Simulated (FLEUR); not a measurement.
**Collinear magnetic orders of GdS with FLEUR**

Does GdS prefer parallel or opposed moments?

Main program and level: FLEUR MaX-R8.1; PBE with U = 6 eV on Gd f; all-electron FLAPW, Dirac cores, scalar-relativistic bands.

## Step 1: Set-up

It takes space group Fm-3m (No. 225, cubic). The conventional cell has a = 5.591 Å, b = 5.591 Å, c = 5.591 Å, α = 90.00°, β = 90.00°, γ = 90.00°. Nearest to Gd lie 6 S at 2.80 Å. Nearest to S lie 6 Gd at 2.80 Å. Farther neighbours and most contacts between anions are not listed.

Structure file:

```xyz
2
Lattice="0.0000 2.7956 2.7956 2.7956 0.0000 2.7956 2.7956 2.7956 0.0000" Properties=species:S:1:pos:R:3 pbc="T T T"
Gd    0.0000    0.0000    0.0000
S     2.7956    2.7956    2.7956
```

The cell comes from a database of computed structures and need not be the stable phase.

## Step 2: Run 1 (ferro +)

The parallel start comes first: it shows whether parallel moments hold. A Hubbard U acts on the open shell, since semilocal functionals spread its electrons too much.

The file n_mmp_mat seeds the f occupations with whole cubic orbitals by Hund's first rule, so that the U acts from the first pass. inpgen writes inp.xml from crystal.txt; cutoffs, mixing, functional, smearing and local orbitals are then set in the file. The k list default-1 (kpts.xml, not shown) is a Γ-centred 8×8×8 mesh; where the ranks do not divide the number of points, some are split in two of half the weight.

inp.xml

```
<?xml version="1.0" encoding="UTF-8" standalone="no"?>
<fleurInput fleurInputVersion="0.39">
   <comment>
      GdS
   </comment>
   <calculationSetup>
      <cutoffs Kmax="3.69" Gmax="11.1" GmaxXC="11.1" numbands="0"/>
      <scfLoop itmax="120" minDistance="0.0001" maxIterBroyd="15" imix="Anderson" alpha="0.05" precondParam="0.0" spinf="2.0" sdNocoIR="T"/>
      <coreElectrons ctail="T" frcor="F" kcrel="0" coretail_lmax="0"/>
      <xcFunctional name="pbe" relativisticCorrections="F"/>
      <magnetism jspins="2"/>
      <soc l_soc="F" theta="0.0" phi="0.0" spav="F"/>
      <expertModes spex="0" secvar="F"/>
      <geometryOptimization l_f="F" forcealpha="1.0" forcemix="BFGS" epsdisp="0.00001" epsforce="0.00001"/>
      <ldaU l_linMix="F" mixParam="0.05" spinf="1.0"/>
   </calculationSetup>
   <cell>
      <bzIntegration valenceElectrons="24.0" mode="hist" fermiSmearingEnergy="0.00183747">
         <kPointListSelection listName="default-1"/>
         <xi:include xmlns:xi="http://www.w3.org/2001/XInclude" href="kpts.xml"> </xi:include>
      </bzIntegration>
      <xi:include xmlns:xi="http://www.w3.org/2001/XInclude" href="sym.xml"> </xi:include>
      <bulkLattice scale="1.0">
         <bravaisMatrix>
            <row-1>    0.0000000000000000     5.2829153233779733     5.2829153233779733</row-1>
            <row-2>    5.2829153233779733     0.0000000000000000     5.2829153233779733</row-2>
            <row-3>    5.2829153233779733     5.2829153233779733     0.0000000000000000</row-3>
         </bravaisMatrix>
      </bulkLattice>
   </cell>
   <atomSpecies>
      <species name="Gadolinium7.000" element="Gd" atomicNumber="64">
         <mtSphere radius="2.8" gridPoints="925" logIncrement="0.014"/>
         <atomicCutoffs lmax="10" lnonsphr="8"/>
         <electronConfig flipSpins="F">
            <coreConfig>(1s1/2) (2s1/2) (2p1/2) (2p3/2) (3s1/2) (3p1/2) (3p3/2) (4s1/2) (3d3/2) (3d5/2) (4p1/2) (4p3/2) (4d3/2) (4d5/2)</coreConfig>
            <valenceConfig>(5s1/2) (5p1/2) (5p3/2) (6s1/2) (4f5/2) (4f7/2) (5d3/2) (5d5/2)</valenceConfig>
            <stateOccupation state="(4f5/2)" spinUp="2.5" spinDown="0.5"/>
            <stateOccupation state="(4f7/2)" spinUp="4.0" spinDown="0.0"/>
            <stateOccupation state="(5d3/2)" spinUp="0.4" spinDown="0.0"/>
            <stateOccupation state="(5d5/2)" spinUp="0.6" spinDown="0.0"/>
         </electronConfig>
         <energyParameters s="6" p="6" d="5" f="4"/>
         <ldaU l="3" U="6.0" J="0.0" l_amf="F"/>
         <lo type="SCLO" l="0" n="5" eDeriv="0"/>
         <lo type="SCLO" l="1" n="5" eDeriv="0"/>
      </species>
      <species name="Sulfur (S)" element="S" atomicNumber="16">
         <mtSphere radius="2.03" gridPoints="671" logIncrement="0.017"/>
         <atomicCutoffs lmax="8" lnonsphr="6"/>
         <electronConfig flipSpins="F">
            <coreConfig>(1s1/2) (2s1/2) (2p1/2) (2p3/2)</coreConfig>
            <valenceConfig>(3s1/2) (3p1/2) (3p3/2)</valenceConfig>
            <stateOccupation state="(3p1/2)" spinUp="0.666667" spinDown="0.666667"/>
            <stateOccupation state="(3p3/2)" spinUp="1.333333" spinDown="1.333333"/>
         </electronConfig>
         <energyParameters s="3" p="3" d="3" f="4"/>
      </species>
   </atomSpecies>
   <atomGroups>
      <atomGroup species="Gadolinium7.000">
         <relPos label="                   1">.0000000000 .0000000000 .0000000000</relPos>
         <force calculate="T" relaxXYZ="TTT"/>
      </atomGroup>
      <atomGroup species="Sulfur (S)">
         <relPos label="                   2">1.000/2.000 1.000/2.000 1.000/2.000</relPos>
         <force calculate="T" relaxXYZ="TTT"/>
      </atomGroup>
   </atomGroups>
   <output dos="F" band="F" slice="F">
      <bandDOS minEnergy="-.5*Htr" maxEnergy="0.5*Htr" sigma="0.015" storeEVData="T"/>
      <plotting iplot="0" polar="F">
         <plot TwoD="T" vec1="  1.0  0.0  0.0" vec2="  0.0  1.0  0.0" vec3="  0.0  0.0  1.0" zero="  0.0  0.0  0.0" file="plot"/>
      </plotting>
      <moessbauerParams electricFieldGradient="F" isomerShift="F" coreHyperfine="F" valenceHyperfine="F"/>
   </output>
</fleurInput>
```

crystal.txt

```
GdS
&input film=F cartesian=F /
0.00000000000  2.79559839630  2.79559839630
2.79559839630  0.00000000000  2.79559839630
2.79559839630  2.79559839630  0.00000000000
1.8897261246
1.0 1.0 1.0

2
64 0.00000000000  0.00000000000  0.00000000000 : 7.000
16 0.50000000000  0.50000000000  0.50000000000

&kpt div1=8 div2=8 div3=8 gamma=T /
```

The run is started by

```bash
> OMP_NUM_THREADS=1 inpgen -f crystal.txt > inpgen.log  # inp.xml is then edited as shown
> OMP_NUM_THREADS=1 mpirun -n 4 fleur_MPI > fleur.log
```

Log:

```text
Welcome to FLEUR        (www.flapw.de)
      MaX-Release 8.1          (www.max-centre.eu)

 ========== k-point set info ==========
 Selected k-point list: default-1
 k-point list type: mesh
 0 x 0 x 0
 Number of k points: 32

 ------------Calculation Setup---------------------------
 Number of MPI-tasks      :            4
 Number of PE/node        :            4
 Number of OMP-threads    :            1
 k-points in parallel     :            4
 pe's per k-point         :            1
 No of k-point loops      :            8
 Eigenvalue solver        :       lapack
 Number of basis functions:          274
 Approximate size of matrices (H+S) per k-point:         0.001 GB
 --------------------------------------------------------
 Iteration:     1   Distance:      23.79590324 me/bohr^3
 Iteration:     2   Distance:      22.75353328 me/bohr^3
 Iteration:     3   Distance:       7.28474513 me/bohr^3
 Iteration:     4   Distance:       3.60537389 me/bohr^3
 Iteration:     5   Distance:       1.34514708 me/bohr^3
 Iteration:     6   Distance:       0.26080396 me/bohr^3
 Iteration:     7   Distance:       0.23453413 me/bohr^3
 Iteration:     8   Distance:       0.07385625 me/bohr^3
 Iteration:     9   Distance:       0.04736650 me/bohr^3
 Iteration:    10   Distance:       0.01826512 me/bohr^3
 Iteration:    11   Distance:       0.00643080 me/bohr^3
 Iteration:    12   Distance:       0.00238649 me/bohr^3
 Iteration:    13   Distance:       0.00052779 me/bohr^3
 Iteration:    14   Distance:       0.00047476 me/bohr^3
 Iteration:    15   Distance:       0.00005911 me/bohr^3

 ********************************************************************
 Run finished successfully
 Stop message:
   all done
 ********************************************************************

--- out.xml (last complete iteration) ---
<iteration numberForCurrentRun="   15" overallNumber="   15">
         [... left out ...]
         <bandgap value="0.0000000000" units="eV"/>
         <sumValenceSingleParticleEnergies value="-3.4713444987" units="Htr"/>
         <FermiEnergy value="0.3816504697" units="Htr"/>
         <valenceDensity>
            <mtCharges spin="1">
               <mtCharge atomType="1" total="11.6218217" s="1.0681207" p="2.9986115" d="0.5592790" f="6.9894149"/>
               <mtCharge atomType="2" total="2.0246265" s="0.6874642" p="1.3048941" d="0.0307476" f="0.0012704"/>
            </mtCharges>
            <mtCharges spin="2">
               <mtCharge atomType="1" total="4.4852938" s="1.0593976" p="2.9764547" d="0.3886449" f="0.0542528"/>
               <mtCharge atomType="2" total="2.0538293" s="0.6923860" p="1.3385290" d="0.0218969" f="0.0008516"/>
            </mtCharges>
            <spinDependentCharge spin="1" total="15.6245098" interstitial="1.9780615" mtSpheres="13.6464483"/>
            <spinDependentCharge spin="2" total="8.3754902" interstitial="1.8363672" mtSpheres="6.5391230"/>
            <totalCharge value="24.0000000000"/>
         </valenceDensity>
         [... left out ...]
         <allElectronCharges>
            <spinDependentCharge spin="1" total="43.6245098" interstitial="1.9781750" mtSpheres="41.6463348"/>
            <spinDependentCharge spin="2" total="36.3754902" interstitial="1.8364820" mtSpheres="34.5390082"/>
            <totalCharge value="79.9999999875"/>
         </allElectronCharges>
         <magneticMomentsInMTSpheres units="muBohr">
            <globalMagMoment atomType="1" vec="0.00000   0.00000   7.13653"/>
            <localMagMoment atomType="1" vec="0.00000   0.00000   7.13653"/>
            <globalMagMoment atomType="2" vec="0.00000   0.00000  -0.02920"/>
            <localMagMoment atomType="2" vec="0.00000   0.00000  -0.02920"/>
         </magneticMomentsInMTSpheres>
         <moessbauerParams unitsHFF="kG" unitsIS="e/bohr^3" unitsEFG="Htr/bohr^2">
         </moessbauerParams>
         <totalEnergy value="   -11679.8964645344" units="Htr">
            <sumOfEigenvalues value="    -7162.7367551497">
               <coreElectrons value="-7159.2654106511"/>
               <valenceElectrons value="-3.4713444987"/>
            </sumOfEigenvalues>
            <densityCoulombPotentialIntegral value="-19504.6639240987"/>
            <densityEffectivePotentialIntegral value="-19865.2707561458"/>
            <chargeDenXCDenIntegral value="-276.1593800186"/>
            <FockExchangeEnergyValence value="0.0000000000"/>
            <FockExchangeEnergyCore value="0.0000000000"/>
            <atomTypeDependentContributions atomType="1">
               <electronNucleiInteractionDifferentMTs value="13843.5504750880"/>
               <MadelungTerm value="-30.8699994987"/>
            </atomTypeDependentContributions>
            <atomTypeDependentContributions atomType="2">
               <electronNucleiInteractionDifferentMTs value="470.8382219918"/>
               <MadelungTerm value="-9.4498940280"/>
            </atomTypeDependentContributions>
            <dftUCorrection value="-0.7694671440"/>
            <tkbTimesEntropy value="0.0002995207"/>
            <freeEnergy value="-11679.8967640551"/>
            <extrapolationTo0K value="-11679.8966142947"/>
         </totalEnergy>
         <ldaUDensityMatrix>
            <densityMatrixFor spin="1" atomType="1" uIndex="1" l="3" U="6.00000000" J="0.00000000">
               (+0.99945,+0.00000) (+0.00000,+0.00000) (+0.00000,+0.00000) (+0.00000,+0.00000) (+0.00196,+0.00000) (+0.00000,+0.00000) (+0.00000,+0.00000)
               (+0.00000,+0.00000) (+0.99634,+0.00000) (+0.00000,+0.00000) (+0.00000,+0.00000) (+0.00000,+0.00000) (+0.00058,+0.00000) (+0.00000,+0.00000)
               (+0.00000,+0.00000) (+0.00000,+0.00000) (+0.99844,+0.00000) (+0.00000,+0.00000) (+0.00000,+0.00000) (+0.00000,+0.00000) (+0.00196,+0.00000)
               (+0.00000,+0.00000) (+0.00000,+0.00000) (+0.00000,+0.00000) (+1.00096,+0.00000) (+0.00000,+0.00000) (+0.00000,+0.00000) (+0.00000,+0.00000)
               (+0.00196,+0.00000) (+0.00000,+0.00000) (+0.00000,+0.00000) (+0.00000,+0.00000) (+0.99844,+0.00000) (+0.00000,+0.00000) (+0.00000,+0.00000)
               (+0.00000,+0.00000) (+0.00058,+0.00000) (+0.00000,+0.00000) (+0.00000,+0.00000) (+0.00000,+0.00000) (+0.99634,+0.00000) (+0.00000,+0.00000)
               (+0.00000,+0.00000) (+0.00000,+0.00000) (+0.00196,+0.00000) (+0.00000,+0.00000) (+0.00000,+0.00000) (+0.00000,+0.00000) (+0.99945,+0.00000)
            </densityMatrixFor>
            <densityMatrixFor spin="2" atomType="1" uIndex="1" l="3" U="6.00000000" J="0.00000000">
               (+0.00955,+0.00000) (+0.00000,+0.00000) (+0.00000,+0.00000) (+0.00000,+0.00000) (+0.00390,+0.00000) (+0.00000,+0.00000) (+0.00000,+0.00000)
               (+0.00000,+0.00000) (+0.00376,+0.00000) (+0.00000,+0.00000) (+0.00000,+0.00000) (+0.00000,+0.00000) (+0.00075,+0.00000) (+0.00000,+0.00000)
               (+0.00000,+0.00000) (+0.00000,+0.00000) (+0.00753,+0.00000) (+0.00000,+0.00000) (+0.00000,+0.00000) (+0.00000,+0.00000) (+0.00390,+0.00000)
               (+0.00000,+0.00000) (+0.00000,+0.00000) (+0.00000,+0.00000) (+0.01257,+0.00000) (+0.00000,+0.00000) (+0.00000,+0.00000) (+0.00000,+0.00000)
               (+0.00390,+0.00000) (+0.00000,+0.00000) (+0.00000,+0.00000) (+0.00000,+0.00000) (+0.00753,+0.00000) (+0.00000,+0.00000) (+0.00000,+0.00000)
               (+0.00000,+0.00000) (+0.00075,+0.00000) (+0.00000,+0.00000) (+0.00000,+0.00000) (+0.00000,+0.00000) (+0.00376,+0.00000) (+0.00000,+0.00000)
               (+0.00000,+0.00000) (+0.00000,+0.00000) (+0.00390,+0.00000) (+0.00000,+0.00000) (+0.00000,+0.00000) (+0.00000,+0.00000) (+0.00955,+0.00000)
            </densityMatrixFor>
         </ldaUDensityMatrix>
         <ldaUDensityMatrixConvergence>
            <distance spin="1" distance="0.000000"/>
            <distance spin="2" distance="0.000001"/>
         </ldaUDensityMatrixConvergence>
         <densityConvergence units="me/bohr^3">
            <chargeDensity spin="1" distance="0.0000401024"/>
            <chargeDensity spin="2" distance="0.0000394472"/>
            <overallChargeDensity distance="0.0000532432"/>
            <spinDensity distance="0.0000591078"/>
         </densityConvergence>
      </iteration>
```

Elapsed: 14 s, on 4 MPI ranks of Intel Xeon Platinum 8488C (Sapphire Rapids), shared host; peak memory 0.26 GiB; 56 s of CPU time.

Numbers from this step:

- free energy: -317826.1822 eV
- program's band gap on this mesh (in a metal only a level spacing): 0 eV
- magnetization: 7.249 μB
- final state: ferromagnetic
- largest moment: 7.137 μB

After 15 cycles the largest moment stands at 7.14 μB.

(Part 1 of 3 ends here.)

[Logs and program files are shortened in this print: banners, set-up blocks, solver, clock and traceback lines can be left out without a mark of their own.]

[Logs are printed without paths, hosts, clocks, repeated set-up lines and the standing remarks that a program may print on its own settings, such as how far it seeks lower states.]

[Hosts, paths, dates, database ids (printed as entryN), source tags and the programs' standing remarks are cut or masked in the printed files.]

[Where a cell is said to come from a database of computed structures, the database is the Materials Project.]
